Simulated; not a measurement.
## N_i (6-fold void) in Al3GaN4 (Pm), charge −3

Aim: the structure, spin and electronic states of N_i (6-fold void) in Al3GaN4 (Pm) with charge −3. The model is a cell of 96 host atoms with 1 N put in.

Calculated with an electronic-structure code; plane-wave PAW DFT, PBEsol and r2SCAN; relaxation and single points of a defect supercell at fixed charge in a uniform background.

This is a report of a sequence of runs, with most program output left out.

### 1. Set-up

The cell holds 97 atoms: 36 Al, 12 Ga and 49 N. Its edges and angles: a = 10.087 Å, b = 9.390 Å, c = 10.836 Å, α = 90.0°, β = 90.0°, γ = 90.0°. It derives from Al3GaN4 (space group Pm). Nearest the centre at fractional (0.409, 0.288, 0.022): N97 at 0.00 Å, Al58 at 1.86 Å, Al67 at 1.86 Å, N24 at 1.86 Å, N15 at 1.86 Å, N54 at 2.03 Å, Al1 at 2.07 Å, Al74 at 2.47 Å. The cell carries charge −3.

The host's dielectric constants go in as inputs: (4.99, 4.79, 4.80) for the electrons alone, (9.98, 8.63, 8.67) with the ions, from a response run on this crystal (DFPT, PBEsol) at that run's own cell.

The cell's shortest repeat is 9.4 Å.

### 2. Relaxation, PBEsol

Each atom starts 0.05 Å or so off its site in a random direction. Forces are taken at one point at (¼, ¼, ¼). The cell holds 3 electrons more than the neutral one, with a uniform background that keeps it neutral on the whole.

Input file qm3.relax/input.yaml:

```yaml
crystal:
  lattice:
    - [5.04346018, 0.0, 0.00012639]
    - [0.0, 3.13005226, 0.0]
    - [-0.00322408, 0.0, 5.41800952]
  atoms:
    - { symbol: Al, position: [0.50022857, 0.5, 0.16733093] }
    - { symbol: Al, position: [0.00091951, 0.5, 0.83480524] }
    - { symbol: Al, position: [0.00108727, 0.0, 0.33169215] }
    - { symbol: Ga, position: [0.49941951, 0.0, 0.66620202] }
    - { symbol: "N", position: [0.11117457, 0.0, 0.66632662] }
    - { symbol: "N", position: [0.12245535, 0.5, 0.16715505] }
    - { symbol: "N", position: [0.6251239, 0.5, 0.84019356] }
    - { symbol: "N", position: [0.62319033, 0.0, 0.32629544] }
  supercell: [2, 3, 2]
  defects:
    - { interstitial: { symbol: "N", position: [0.408744, 0.288057, 0.022429] } }
total_charge: -3
basis:
  ecutwfc: 420
  xc_grid: 2
hamiltonian:
  xc: pbesol
kpoints:
  mp_grid: { grid: [1, 1, 1], shift: [0.25, 0.25, 0.25] }
scf:
  occupations: { method: fixed }
  max_iter: 100
output:
  forces: true
  charged_corrections: { epsilon: [4.99, 4.79, 4.8], static_epsilon: [9.98, 8.63, 8.67] }
relax:
  f_tol: 0.02
  max_steps: 80
  random_displacement: { amplitude: 0.05, seed: 6006 }
checkpoint:
  write: "../qm3.relax.run"
  compress: false
  write_wavefunctions: true
  write_every: 100000
```

Started as:

```console
$ dft run input.yaml --threads 4 --pin off --max-ram 14131MiB --backend cpu --events-out ev --progress --plain --runs-dir out
```

It took 76 s on 4 threads of Intel Xeon Platinum 8488C (Sapphire Rapids), shared host; peak memory 2.3 GiB; 4.7 min of CPU time.

Step by step:

```csv
step,energy less that of the first step (eV),largest force component (eV/Å)
1,0.0000,5.0025
2,-5.1724,4.8194
3,-8.4801,1.2685
4,-9.0731,0.5198
5,-9.1432,0.3595
6,-9.1552,0.0955
7,-9.1601,0.0311
8,-9.1604,0.0074
```

The atoms that moved most (Å, from the sites as typed, ahead of the random displacement, the mean shift of all atoms taken out):

```csv
atom,dx,dy,dz,length
N97,-0.156,0.421,-0.123,0.466
N24,-0.177,-0.005,0.389,0.427
N15,-0.150,-0.200,-0.185,0.311
N31,-0.152,0.193,-0.187,0.308
Ga20,-0.086,-0.004,0.256,0.270
Al17,0.157,-0.182,-0.074,0.252
Al1,0.157,0.173,-0.073,0.245
Al74,-0.138,-0.163,0.099,0.235
```

The largest force component ends at 0.0074 eV/Å, within the tolerance of 0.02 eV/Å. The energy fell by 9.16 eV, counted from the randomly displaced start.

Neighbours of N97 at the end:

```csv
atom,distance (Å)
Al67,1.866
Al74,1.925
Al58,1.926
Al17,2.022
Al1,2.024
N24,2.270
Ga28,2.324
N15,2.324
N31,2.326
```

### 3. Single point on the relaxed structure

Defect states can disperse in a cell of this size, so the energy is taken again at a 2×2×2 shifted mesh, on the relaxed structure. This run also reports how far each state near the gap is spread.

The sampling is now a 2×2×2 shifted mesh.

Input file qm3.point/input.yaml:

```yaml
crystal:
  checkpoint: "../qm3.relax.run"
  host: checkpoint
total_charge: -3
basis:
  ecutwfc: 420
  xc_grid: 2
hamiltonian:
  xc: pbesol
kpoints:
  mp_grid: { grid: [2, 2, 2], shift: [0.5, 0.5, 0.5] }
scf:
  occupations: { method: fermi_dirac, width: 0.01 }
  max_iter: 100
output:
  forces: true
  eigenvalues: true
  charged_corrections:
    epsilon: [4.99, 4.79, 4.8]
    static_epsilon: [9.98, 8.63, 8.67]
    defect_position: [0.408744, 0.288057, 0.022429]
  eigenstates: { localisation: true }
  populations: true
checkpoint:
  read: "../qm3.relax.run"
  write: "../qm3.point.run"
  compress: false
  write_wavefunctions: false
  write_every: 100000
```

Run time: 67 s. Hardware: 4 threads; peak memory 6.2 GiB; 4.3 min of CPU time.

Under PBEsol at a 2×2×2 shifted mesh the largest force component on this structure is 0.02 eV/Å.

From eigenstates.tsv, first k-point; energies on the run's zero. The participation number counts the atoms that a state is spread over, of 97; bands count from 0.

```csv
spin,band,energy (eV),occupation,participation,largest share on,share
both,250,7.712,2.00,14.1,N24,0.23
both,251,7.825,2.00,26.8,N15,0.09
both,252,7.889,2.00,24.0,N24,0.13
both,253,9.122,2.00,6.4,N97,0.35
both,254,9.193,2.00,6.5,N97,0.35
both,255,9.628,2.00,5.3,N97,0.40
both,256,11.968,0.00,82.2,N87,0.02
both,257,12.409,0.00,79.2,Al34,0.03
both,258,12.646,0.00,73.1,Ga44,0.04
both,259,12.827,0.00,80.0,Ga20,0.03
both,260,12.911,0.00,79.2,Ga20,0.03
```

Under PBEsol at the first k-point of a 2×2×2 shifted mesh, the highest filled state is spread over 5 of 97 atoms, and the lowest empty one, 2.34 eV above it, is spread over 82 of 97 atoms.

Löwdin populations of the atoms near the centre, and their excess over far atoms of the same element, which can also hold differences between inequivalent host sites (the log counts sites from 0):

```csv
atom,distance from the centre (Å),electrons,excess
N97,0.46,6.047,0.091
Al58,1.63,1.953,0.018
Al67,1.74,1.969,0.034
Al1,1.84,1.969,0.034
N15,2.17,5.862,-0.094
N54,2.19,6.013,0.058
Al74,2.24,1.953,0.018
N24,2.28,5.923,-0.033
```

### 4. Single point on the relaxed structure, r2SCAN

r2SCAN on the same structure is run to see how far the result rests on the functional, though not on the errors that semilocal functionals share; the sampling changes too, to one point at (¼, ¼, ¼), so differences hold both changes. This run also reports how far each state near the gap is spread.

The sampling is now one point at (¼, ¼, ¼).

qm3.r2scan/input.yaml, as its differences from qm3.point/input.yaml of step 3:

```diff
@@ -5,8 +5,8 @@
 basis:
-  ecutwfc: 420
+  ecutwfc: 500
   xc_grid: 2
 hamiltonian:
-  xc: pbesol
+  xc: r2scan
 kpoints:
-  mp_grid: { grid: [2, 2, 2], shift: [0.5, 0.5, 0.5] }
+  mp_grid: { grid: [1, 1, 1], shift: [0.25, 0.25, 0.25] }
 scf:
@@ -24,4 +24,3 @@
 checkpoint:
-  read: "../qm3.relax.run"
-  write: "../qm3.point.run"
+  write: "../qm3.r2scan.run"
   compress: false
```

The job ended after 29 s (4 threads; peak memory 2.8 GiB).

Under r2SCAN at one point at (¼, ¼, ¼) the largest force component on this structure is 0.20 eV/Å, so it isn't at rest in these settings.

Under r2SCAN at one point at (¼, ¼, ¼), the highest filled state is spread over 5 of 97 atoms, and the lowest empty one, 2.79 eV above it, is spread over 81 of 97 atoms.

From the caveats of place-levels on the PBEsol run of this state at a 2×2×2 shifted mesh, each cut to its opening words:

- charge −3: it parts from the run at its places by a charge that spreads by about 1.9 Å along one vector (1.6 Å or more is wide), by its potential at epsilon [4.99, 4.79, [...]

### 5. Outcome

```json
{
 "charge": "−3",
 "total moment": "none, the run has no spin polarisation",
 "energy gained in the first finished relaxation of this state as set up": "9.16 eV, from the start as set up",
 "largest displacement from the places given at the start (PBEsol)": "0.47 Å",
 "neighbours of N97 (PBEsol)": "Al 1.87, Al 1.93, Al 1.93, Al 2.02, Al 2.02, N 2.27, Ga 2.32, N 2.32, N 2.33 Å",
 "highest filled state at the first k-point (PBEsol, 2×2×2 shifted mesh)": "spread over 5 of 97 atoms",
 "lowest empty state at the first k-point (PBEsol, 2×2×2 shifted mesh)": "2.34 eV above it, spread over 82 of 97 atoms",
 "highest filled state at the first k-point (r2SCAN, one point at (¼, ¼, ¼))": "spread over 5 of 97 atoms",
 "lowest empty state at the first k-point (r2SCAN, one point at (¼, ¼, ¼))": "2.79 eV above it, spread over 81 of 97 atoms"
}
```

What this shows: At charge −3 the cell relaxes by 9.16 eV from its start (a figure that depends in part on that start) in its first finished relaxation; after the last one (PBEsol) atoms stand up to 0.47 Å from the places given at the start; at the first k-point (PBEsol, 2×2×2 shifted mesh) the highest filled state is spread over 5 of 97 atoms and the lowest empty one lies 2.34 eV above it. place-levels (PBEsol) holds charge −3 at 0 μB (lowest) and 2 μB (2.11 eV over the lowest), and puts (−2/−3) at 2.91 eV (no change of the lowest state) above the valence top, with a gap of 3.48 eV. The energy fell by 9.160 eV from the randomly displaced start; against the sites as typed, N97 ends farthest off, by 0.47 Å, once the mean shift is taken out. Against a neutral run at the same places, place-levels reads the difference in charge as wide (1.86 Å where it is widest against the cell, wide from 1.63 Å); the carrier so read can be that of either run. What this leaves open (PBEsol results): PBEsol makes the gap too small and tends to spread out bound carriers.

[Logs are printed without paths, hosts, clocks, repeated set-up lines and the standing remarks that a program may print on its own settings, such as how far it seeks lower states.]

[Hosts, paths, dates, database ids (printed as entryN), source tags and the programs' standing remarks are cut or masked in the printed files.]

[A defect's name tells the site on which it was built; relaxed atoms can leave that site.]

[For some hosts the program warned that the k-mesh of the response run may be too coarse for force constants and the static dielectric constant; such warnings are not shown here.]
